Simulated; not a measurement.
**Polarisability and absorbance of two-dimensional AuI (model structure)**

Aim: how much light one layer of AuI (model structure) absorbs, and at which energies. The cell was made here by substitution or stacking, whether or not such a phase is known.

Method: DFT, PBE, plane-wave PAW, default files, scalar-relativistic, independent-particle optical response without local fields.

### 1. The structure

The cell holds 4 atoms: 2 Au and 2 I. Its edges and angles: a = 4.449 Å, b = 4.449 Å, c = 30.795 Å, α = 90.0°, β = 90.0°, γ = 90.0°. All Ag replaced by Au in a single layer of AgI. Vacuum lies along c. The height across the vacuum is the one that the program set for its solve, not the one typed.

### 2. Relaxation

Spectra hang on bond lengths, so the cell is first brought to its minimum.

This step: DFT, PBE, plane-wave PAW, default files, scalar-relativistic, relaxation.

input.yaml

```yaml
crystal:
  lattice:
    - [4.44937324, 0.0, 0.0]
    - [0.0, 4.44937324, 0.0]
    - [0.0, 0.0, 19.6]
  atoms:
    - { symbol: Au, position: [0.5, 0.0, 0.5] }
    - { symbol: Au, position: [0.0, 0.5, 0.5] }
    - { symbol: I, position: [0.0, 0.0, 0.41078256] }
    - { symbol: I, position: [0.5, 0.5, 0.58921744] }
  periodic: [true, true, false]
kpoints:
  mp_grid: { grid: [6, 6, 1] }
scf:
  occupations: { method: fermi_dirac, width: 0.05 }
hamiltonian:
  xc: pbe
  pseudopotentials: { kind: paw }
output:
  forces: true
  stress: true
relax:
  f_tol: 0.02
  max_steps: 50
  cell: {}
```

The run is started by

```console
$ dft run input.yaml --threads 4 --pin off --max-ram 8192MiB --backend cpu --events-out ev --progress --plain --runs-dir out
```

Numbers of over 12 decimals in the logs are rounded to 6 here.

The program printed:

```text
Warning: crystal.periodic: the lattice vector that does not repeat stood 0.000° off the slab's normal, 19.600 Å along it as the deck builds it. The run solves the slab on a vector along the normal, 30.795 Å long, with every atom where it was (on the deck's vector they left 16.10 Å outside them, and the widest stretch free of ions among them is 1.75 Å). A fractional position that the run reports is one of the run's ce [...]
crystal.periodic: the lattice vector that does not repeat stood 0.000° off the slab's normal, 19.600 Å along it as the deck builds it. The run solves the slab on a vector along the normal, 30.795 Å long, with every atom where it was (on the deck's vector they left 16.10 Å outside them, and the widest stretch free of ions among them is 1.75 Å). A fractional position that the run reports is one of the run's cell, which [...]
Engine: dft, x86_64-unknown-linux-gnu
Pseudopotentials: kind: paw
Pseudopotential: Au, paw, valence charge 19, recommended cutoff 420 eV (normal), Au.paw
Pseudopotential: I, paw, valence charge 17, recommended cutoff 420 eV (normal), I.paw
Functional definition: PBE
  parameter kappa = 0.804
  parameter beta = 0.066725
  exchange = pbe_x(kappa = kappa, mu = beta*pi^2/3)
  correlation = pbe_c(beta = beta)
Crystal: 4 atoms, lattice volume = 609.639 Å³
Basis set: ecut = 420 eV, 12047 PW (Γ), exchange–correlation on 60×60×432 points (8 copies of the dense FFT grid, shifted against one another)
Bands: 44, of which v1, the nominal top of the filled ones, is band 36 counted from 1 (35 counted from 0)
Symmetry: 16 space group operations
Space group: P4/nmm (ITA 129), of the structure as read, at distance tolerance 8.5e-5 Å
k-points: 10 of 36
Non-local potential: Au, projectors of the file, l = 0: 3, l = 1: 2, l = 2: 2, l = 3: 1
Non-local potential: I, projectors of the file, l = 0: 2, l = 1: 2, l = 2: 2, l = 3: 2
PAW form: soft (Blöchl's): semilocal exchange-correlation on the pseudo side does not see the compensation charge
PAW one-centre angular grid: Au, 590 points (default); XC on 64 Gauss nodes
PAW one-centre angular grid: I, 590 points (default); XC on 64 Gauss nodes
Initial density: superposition of atomic densities (neutral atoms: chi_scale 0, normalization atom), corrected by the library's trained network
Initial wavefunctions: pseudopotential atomic-orbital guess
Functional: x = pbe(κ = 0.804, μ = 0.219515), c = pbe(β = 0.066725)
SCF iter   1: F=—  HF=-41323.873200 eV  |F-HF|=—  |Δ(HF+E_count)|=         —  Δρ=9.37e-4  dr2=1.21e-2  ethr=1.77e-3  ⟨swp⟩=17.3  Hψ=3020  notcnv=0  defer=7
preconditioner: auto → Resta (q_TF=auto, 1.911 Å⁻¹)  ε∞=2.0  [insulator: Δε(μ)=1.126 eV  Ē_g=8.909 eV  σ=0.050 eV  W_gap=1.00  n_scr=70 (ndim 8)  ℏωp=9.0 eV  f_vac=0.784  D(μ)=0.00/eV (n_scr^D=0)  ε∞_Penn≈2.0  vacuum switching on, ρ_ref=5.8e-3 e/Å³]
SCF iter   2: F=—  HF=-41323.878929 eV  |F-HF|=—  |Δ(HF+E_count)|=   5.73e-3  Δρ=5.21e-4  dr2=1.92e-3  ethr=1.68e-5  ⟨swp⟩=3.8  Hψ=1188  notcnv=0  defer=33
SCF iter   3: F=—  HF=-41323.878995 eV  |F-HF|=—  |Δ(HF+E_count)|=   6.56e-5  Δρ=2.57e-4  dr2=2.10e-4  ethr=2.66e-6  ⟨swp⟩=4.0  Hψ=933  notcnv=0  defer=33
SCF iter   4: F=—  HF=-41323.879340 eV  |F-HF|=—  |Δ(HF+E_count)|=   3.46e-4  Δρ=6.59e-5  dr2=2.35e-5  ethr=2.92e-7  ⟨swp⟩=3.0  Hψ=729  notcnv=0  defer=33
SCF iter   5: F=—  HF=-41323.879337 eV  |F-HF|=—  |Δ(HF+E_count)|=   3.10e-6  Δρ=2.12e-5  dr2=2.63e-6  ethr=3.27e-8  ⟨swp⟩=3.1  Hψ=871  notcnv=0  defer=33
SCF iter   6: F=—  HF=-41323.879342 eV  |F-HF|=—  |Δ(HF+E_count)|=   4.54e-6  Δρ=4.67e-6  dr2=1.40e-7  ethr=3.65e-9  ⟨swp⟩=3.0  Hψ=833  notcnv=0  defer=33
SCF iter   7: F=-41323.879342 eV  HF=-41323.879342 eV  |F-HF|=3.00e-8  |Δ(HF+E_count)|=   1.58e-7  Δρ=9.94e-7  dr2=7.48e-9  ethr=1.39e-10  ⟨swp⟩=7.2  Hψ=1852  notcnv=0
SCF 1 converged in 7 iterations: F = -41323.879342 eV  dr2 = 7.48e-9
  greatest PAW one-centre occupation: 1.000 electrons in one spin orbital (limit 2), on the Au atom at site 1 (counted from 0), in its partial waves of l = 0
relax step   1: F+E_penalty+E_count = -41323.87934200 eV  Δ(F+E_penalty+E_count) = +0.000e0 eV  max|allowed force component| = 9.089e-1 eV/Å  Δτ_max = 0.0000 Å  P = +1.466 N/m  Ω = 609.639 Å³  fix = [c, alpha, beta]  reactions: c +0.000 N/m  (7 SCF iters, dr2 threshold 1.00e-7 eV, accepted)
Crystal: 4 atoms, lattice volume = 612.263 Å³
Basis set: ecut = 420 eV, 12087 PW (Γ), exchange–correlation on 60×60×432 points (8 copies of the dense FFT grid, shifted against one another)
Initial density: handed on by an earlier stage of this run
Initial wavefunctions: those handed on with the density
iter 1 solved again at ethr=3.75e-5 eV; its pass at ethr=3.10e-3 eV (dr2=2.70e-2 eV) is discarded
SCF iter   1: F=—  HF=-41323.992089 eV  |F-HF|=—  |Δ(HF+E_count)|=         —  Δρ=3.55e-3  dr2=2.48e-2  ethr=3.75e-5  ⟨swp⟩=4.1  Hψ=2930  notcnv=0
preconditioner: auto → Resta (q_TF=auto, 1.910 Å⁻¹)  ε∞=2.1  [insulator: Δε(μ)=1.107 eV  Ē_g=8.609 eV  σ=0.050 eV  W_gap=1.00  n_scr=70 (ndim 8)  ℏωp=9.0 eV  f_vac=0.771  D(μ)=0.00/eV (n_scr^D=0)  ε∞_Penn≈2.1  vacuum switching on, ρ_ref=5.4e-3 e/Å³]
SCF iter   2: F=—  HF=-41323.990670 eV  |F-HF|=—  |Δ(HF+E_count)|=   1.42e-3  Δρ=1.82e-3  dr2=6.47e-3  ethr=3.45e-5  ⟨swp⟩=1.2  Hψ=446  notcnv=0
SCF iter   3: F=—  HF=-41323.991242 eV  |F-HF|=—  |Δ(HF+E_count)|=   5.72e-4  Δρ=2.44e-4  dr2=6.67e-4  ethr=8.99e-6  ⟨swp⟩=2.6  Hψ=773  notcnv=0
SCF iter   4: F=—  HF=-41323.991148 eV  |F-HF|=—  |Δ(HF+E_count)|=   9.38e-5  Δρ=1.10e-4  dr2=7.77e-5  ethr=9.27e-7  ⟨swp⟩=3.4  Hψ=829  notcnv=0
SCF iter   5: F=—  HF=-41323.991131 eV  |F-HF|=—  |Δ(HF+E_count)|=   1.77e-5  Δρ=4.99e-5  dr2=1.89e-5  ethr=1.08e-7  ⟨swp⟩=3.1  Hψ=805  notcnv=0
SCF iter   6: F=—  HF=-41323.991126 eV  |F-HF|=—  |Δ(HF+E_count)|=   4.98e-6  Δρ=1.90e-5  dr2=3.02e-6  ethr=2.63e-8  ⟨swp⟩=3.3  Hψ=832  notcnv=0
SCF iter   7: F=-41323.991125 eV  HF=-41323.991125 eV  |F-HF|=8.35e-8  |Δ(HF+E_count)|=   9.26e-7  Δρ=3.30e-6  dr2=7.01e-8  ethr=5.56e-10  ⟨swp⟩=5.4  Hψ=2261  notcnv=0
SCF 2 converged in 7 iterations: F = -41323.991125 eV  dr2 = 7.01e-8
relax step   2: F+E_penalty+E_count = -41323.99112489 eV  Δ(F+E_penalty+E_count) = -1.118e-1 eV  max|allowed force component| = 2.555e-1 eV/Å  Δτ_max = 0.1970 Å  P = -1.493 N/m  Ω = 612.263 Å³  energy of the carried Pulay correction = -9.467e-5 eV  fix = [c, alpha, beta]  reactions: c +0.000 N/m  (7 SCF iters, dr2 threshold 4.00e-7 eV, accepted)
Crystal: 4 atoms, lattice volume = 598.611 Å³
Basis set: ecut = 420 eV, 11807 PW (Γ), exchange–correlation on 60×60×432 points (8 copies of the dense FFT grid, shifted against one another)
iter 1 solved again at ethr=2.52e-6 eV; its pass at ethr=3.10e-3 eV (dr2=1.82e-3 eV) is discarded
SCF iter   1: F=—  HF=-41324.028451 eV  |F-HF|=—  |Δ(HF+E_count)|=         —  Δρ=5.56e-4  dr2=2.14e-3  ethr=2.52e-6  ⟨swp⟩=4.1  Hψ=2881  notcnv=0
preconditioner: auto → Resta (q_TF=auto, 1.917 Å⁻¹)  ε∞=2.1  [insulator: Δε(μ)=1.062 eV  Ē_g=8.702 eV  σ=0.050 eV  W_gap=1.00  n_scr=70 (ndim 8)  ℏωp=9.1 eV  f_vac=0.771  D(μ)=0.00/eV (n_scr^D=0)  ε∞_Penn≈2.1  vacuum switching on, ρ_ref=5.5e-3 e/Å³]
SCF iter   2: F=—  HF=-41324.028044 eV  |F-HF|=—  |Δ(HF+E_count)|=   4.07e-4  Δρ=2.31e-4  dr2=3.82e-4  ethr=2.52e-6  ⟨swp⟩=2.3  Hψ=634  notcnv=0
SCF iter   3: F=—  HF=-41324.027964 eV  |F-HF|=—  |Δ(HF+E_count)|=   8.02e-5  Δρ=1.21e-4  dr2=4.10e-5  ethr=5.31e-7  ⟨swp⟩=2.6  Hψ=615  notcnv=0
SCF iter   4: F=—  HF=-41324.027967 eV  |F-HF|=—  |Δ(HF+E_count)|=   2.77e-6  Δρ=2.37e-5  dr2=3.62e-6  ethr=5.69e-8  ⟨swp⟩=2.2  Hψ=820  notcnv=0
SCF iter   5: F=-41324.027967 eV  HF=-41324.027967 eV  |F-HF|=1.35e-7  |Δ(HF+E_count)|=   8.85e-8  Δρ=6.30e-6  dr2=1.37e-7  ethr=5.56e-10  ⟨swp⟩=5.6  Hψ=2365  notcnv=0
SCF 3 converged in 5 iterations: F = -41324.027967 eV  dr2 = 1.37e-7
relax step   3: F+E_penalty+E_count = -41324.02796698 eV  Δ(F+E_penalty+E_count) = -3.684e-2 eV  max|allowed force component| = 3.745e-2 eV/Å  Δτ_max = 0.0113 Å  P = -0.872 N/m  Ω = 598.611 Å³  energy of the carried Pulay correction = +4.024e-4 eV  fix = [c, alpha, beta]  reactions: c +0.000 N/m  (5 SCF iters, dr2 threshold 4.00e-7 eV, accepted)
[...]
relax step   4: F+E_penalty+E_count = -41324.06496290 eV  Δ(F+E_penalty+E_count) = -3.700e-2 eV  max|allowed force component| = 1.825e-1 eV/Å  Δτ_max = 0.0454 Å  P = +0.088 N/m  Ω = 564.616 Å³  energy of the carried Pulay correction = +1.691e-3 eV  fix = [c, alpha, beta]  reactions: c +0.000 N/m  (6 SCF iters, dr2 threshold 4.00e-7 eV, accepted)
[...]
relax step   5: F+E_penalty+E_count = -41324.07708241 eV  Δ(F+E_penalty+E_count) = -1.212e-2 eV  max|allowed force component| = 7.084e-2 eV/Å  Δτ_max = 0.0553 Å  P = +0.098 N/m  Ω = 550.392 Å³  energy of the carried Pulay correction = +2.252e-3 eV  fix = [c, alpha, beta]  reactions: c +0.000 N/m  (6 SCF iters, dr2 threshold 4.00e-7 eV, accepted)
[...]
relax step   6: F+E_penalty+E_count = -41324.07831460 eV  Δ(F+E_penalty+E_count) = -1.232e-3 eV  max|allowed force component| = 5.969e-3 eV/Å  Δτ_max = 0.0202 Å  P = -0.029 N/m  Ω = 547.804 Å³  energy of the carried Pulay correction = +2.356e-3 eV  fix = [c, alpha, beta]  reactions: c +0.000 N/m  (5 SCF iters, dr2 threshold 3.14e-7 eV, accepted)
Initial wavefunctions: pseudopotential atomic-orbital guess (no wavefunctions were taken with the density)
iter 1 solved again at ethr=5.49e-7 eV; its pass at ethr=3.10e-3 eV (dr2=3.95e-4 eV) is discarded
SCF iter   1: F=—  HF=-41324.076135 eV  |F-HF|=—  |Δ(HF+E_count)|=         —  Δρ=7.74e-5  dr2=5.29e-6  ethr=5.49e-7  ⟨swp⟩=5.9  Hψ=4978  notcnv=0
preconditioner: auto → Resta (q_TF=auto, 1.945 Å⁻¹)  ε∞=2.2  [insulator: Δε(μ)=1.007 eV  Ē_g=8.875 eV  σ=0.050 eV  W_gap=1.00  n_scr=70 (ndim 8)  ℏωp=9.5 eV  f_vac=0.760  D(μ)=0.00/eV (n_scr^D=0)  ε∞_Penn≈2.2  vacuum switching on, ρ_ref=5.7e-3 e/Å³]
SCF iter   2: F=—  HF=-41324.076172 eV  |F-HF|=—  |Δ(HF+E_count)|=   3.71e-5  Δρ=3.72e-5  dr2=1.19e-6  ethr=7.35e-9  ⟨swp⟩=3.1  Hψ=950  notcnv=0
SCF iter   3: F=—  HF=-41324.076174 eV  |F-HF|=—  |Δ(HF+E_count)|=   1.82e-6  Δρ=8.55e-6  dr2=3.60e-7  ethr=1.65e-9  ⟨swp⟩=3.0  Hψ=811  notcnv=0
SCF iter   4: F=—  HF=-41324.076174 eV  |F-HF|=—  |Δ(HF+E_count)|=   5.53e-9  Δρ=2.23e-6  dr2=2.16e-8  ethr=5.00e-10  ⟨swp⟩=3.2  Hψ=915  notcnv=0
SCF iter   5: F=—  HF=-41324.076174 eV  |F-HF|=—  |Δ(HF+E_count)|=   1.62e-8  Δρ=8.22e-7  dr2=1.78e-9  ethr=3.00e-11  ⟨swp⟩=3.6  Hψ=819  notcnv=0
SCF iter   6: F=—  HF=-41324.076174 eV  |F-HF|=—  |Δ(HF+E_count)|=   7.02e-9  Δρ=1.49e-7  dr2=9.32e-11  ethr=2.48e-12  ⟨swp⟩=3.5  Hψ=942  notcnv=0
SCF iter   7: F=-41324.076174 eV  HF=-41324.076174 eV  |F-HF|=4.07e-10  |Δ(HF+E_count)|=   1.79e-9  Δρ=2.63e-8  dr2=4.77e-12  ethr=1.00e-12  ⟨swp⟩=9.8  Hψ=2562  notcnv=0
SCF 7 converged in 7 iterations: F = -41324.076174 eV  dr2 = 4.77e-12
relax step   7: F+E_penalty+E_count = -41324.07617376 eV  Δ(F+E_penalty+E_count) = +2.141e-3 eV  max|allowed force component| = 5.544e-3 eV/Å  Δτ_max = 0.0000 Å  P = -0.034 N/m  Ω = 547.804 Å³  fix = [c, alpha, beta]  reactions: c +0.000 N/m  stress off target by 3.37e-2 N/m on what of the cell is left free  SCF on the basis re-selected at this cell (its energy is not comparable with the rows above)  (7 SCF iters)
basis re-selected at this cell: Δ(F+E_penalty+E_count) = +2.141e-3 eV, ΔP = -0.005 N/m vs the last step (what re-selecting the basis moved, of the pressure what is left beyond the Pulay correction that the steps carried, after the strain that the cell walked since its last selection, with what the two solves' SCF thresholds leave and, on support functions, any second-order correction that the steps lacked; it is no m [...]
SCF converged after 7 iterations
Free energy (F): -41324.076174 eV
Harris-Foulkes:  -41324.076174 eV  (|F-HF|=4.07e-10)
Internal energy: -41324.076167 eV  (E = F + TS)
E sigma→0 (E₀):  -41324.076170 eV
Entropy (-TS):   -0.000007 eV (-0.002 meV/atom)
Fermi energy:    -4.704046 eV
--- Per-component energies (eV) ---
  E_band       = -2498.776695
  E_kinetic    = 1587.102491
  E_local      = -166846.628176  (includes V_loc(G=0)·N_el)
  E_nonlocal   = -30.305833
  E_hartree    = 82575.952647
  E_xc         = -708.797510
  E_vxc        = -802.972000  (∫ρ·V_xc dr)
  E_paw        = -29047.399934  (= ΣΔE_a)
  E_vpaw       = -1557.881118  (= ΣTr[D̂ρ^β])
  E_aug_tail   = 0.002830  (compensation charges beyond the density's cutoff)
  E_ewald      = 71145.997319
  E_smearing   = -0.000007  (= −TS)
  E_closure    = -0.000000  (closes the sum)
  Σ components = -41324.076174   (vs F -41324.076174, Δ=0.00e0)
--- Forces (eV/Å), atoms counted from 1 ---
  atom   1  Au     0.00000000     0.00000000     0.00000000
  atom   2  Au     0.00000000     0.00000000    -0.00000000
  atom   3  I      0.00000000     0.00000000     0.00554359
  atom   4  I      0.00000000     0.00000000    -0.00554359
  max |Σ_I F_I| component: 0.00e0 eV/Å
--- 2D stress c σ (N/m, compression-positive) ---
       -0.033663      -0.000000       0.000000
       -0.000000      -0.033663       0.000000
        0.000000       0.000000       0.000000
  P = ½ c Tr σ = -0.0337 N/m
--- Relaxed structure (6 steps of the walk, 6 accepted, 1 SCFs on fresh bases) ---
  F+E_penalty+E_count = -41324.07617376 eV   max|allowed force component| = 5.544e-3 eV/Å   (the final SCF, on the basis selected at the relaxed cell)
  cell:  # Å, volume = 547.8035 Å³
    - [4.217691, 0, 0.0]
    - [0, 4.217691, 0.0]
    - [0.0, 0.0, 30.794647296]
  atoms:
    - { symbol: Au, position: [0.500000, 0, 0.318237] }
    - { symbol: Au, position: [0, 0.500000, 0.318237] }
    - { symbol: I, position: [0, 0, 0.251498] }
    - { symbol: I, position: [0.500000, 0.500000, 0.384976] }
```

The job ended after 29 s (4 threads of Intel Xeon Platinum 8488C (Sapphire Rapids), shared host; peak memory 1.2 GiB; 89 s of CPU time).

With the open boundary the program solves in a cell lengthened to 30.8 Å along the normal; volumes below are of that cell.

The steps of the relaxation:

```tsv
step	energy less that of the first step (eV)	largest force component (eV/Å)	volume (Å³)
1	0.0000	0.9089	609.64
2	-0.1118	0.2555	612.26
3	-0.1486	0.0375	598.61
4	-0.1856	0.1825	564.62
5	-0.1977	0.0708	550.39
6	-0.1990	0.0060	547.80
7*	-0.1968	0.0055	547.80
```

Relaxation steps marked * repeat the geometry before them on a plane-wave basis chosen anew for their cell, so energy and pressure can jump there.

Forces are held to the 16 operations that the run works with; a distortion that breaks them can't arise in this run.

```tsv
cell as run	before	after	change
a (Å)	4.449	4.218	-5.2 %
b (Å)	4.449	4.218	-5.2 %
```

The atoms that moved most (Å, along periodic axes as changes of fractional coordinates times the final cell, across vacuum about the mean position):

```tsv
atom	dx	dy	dz	length
I3	0.000	0.000	-0.307	0.307
I4	0.000	0.000	0.307	0.307
```

The relaxation ends with a largest force component of 0.0055 eV/Å.

(Continued in part 2 of 2.)

[Logs are printed without paths, hosts, clocks, repeated set-up lines and the standing remarks that a program may print on its own settings, such as how far it seeks lower states.]

[Hosts, paths, dates, database ids (printed as entryN), source tags and the programs' standing remarks are cut or masked in the printed files.]
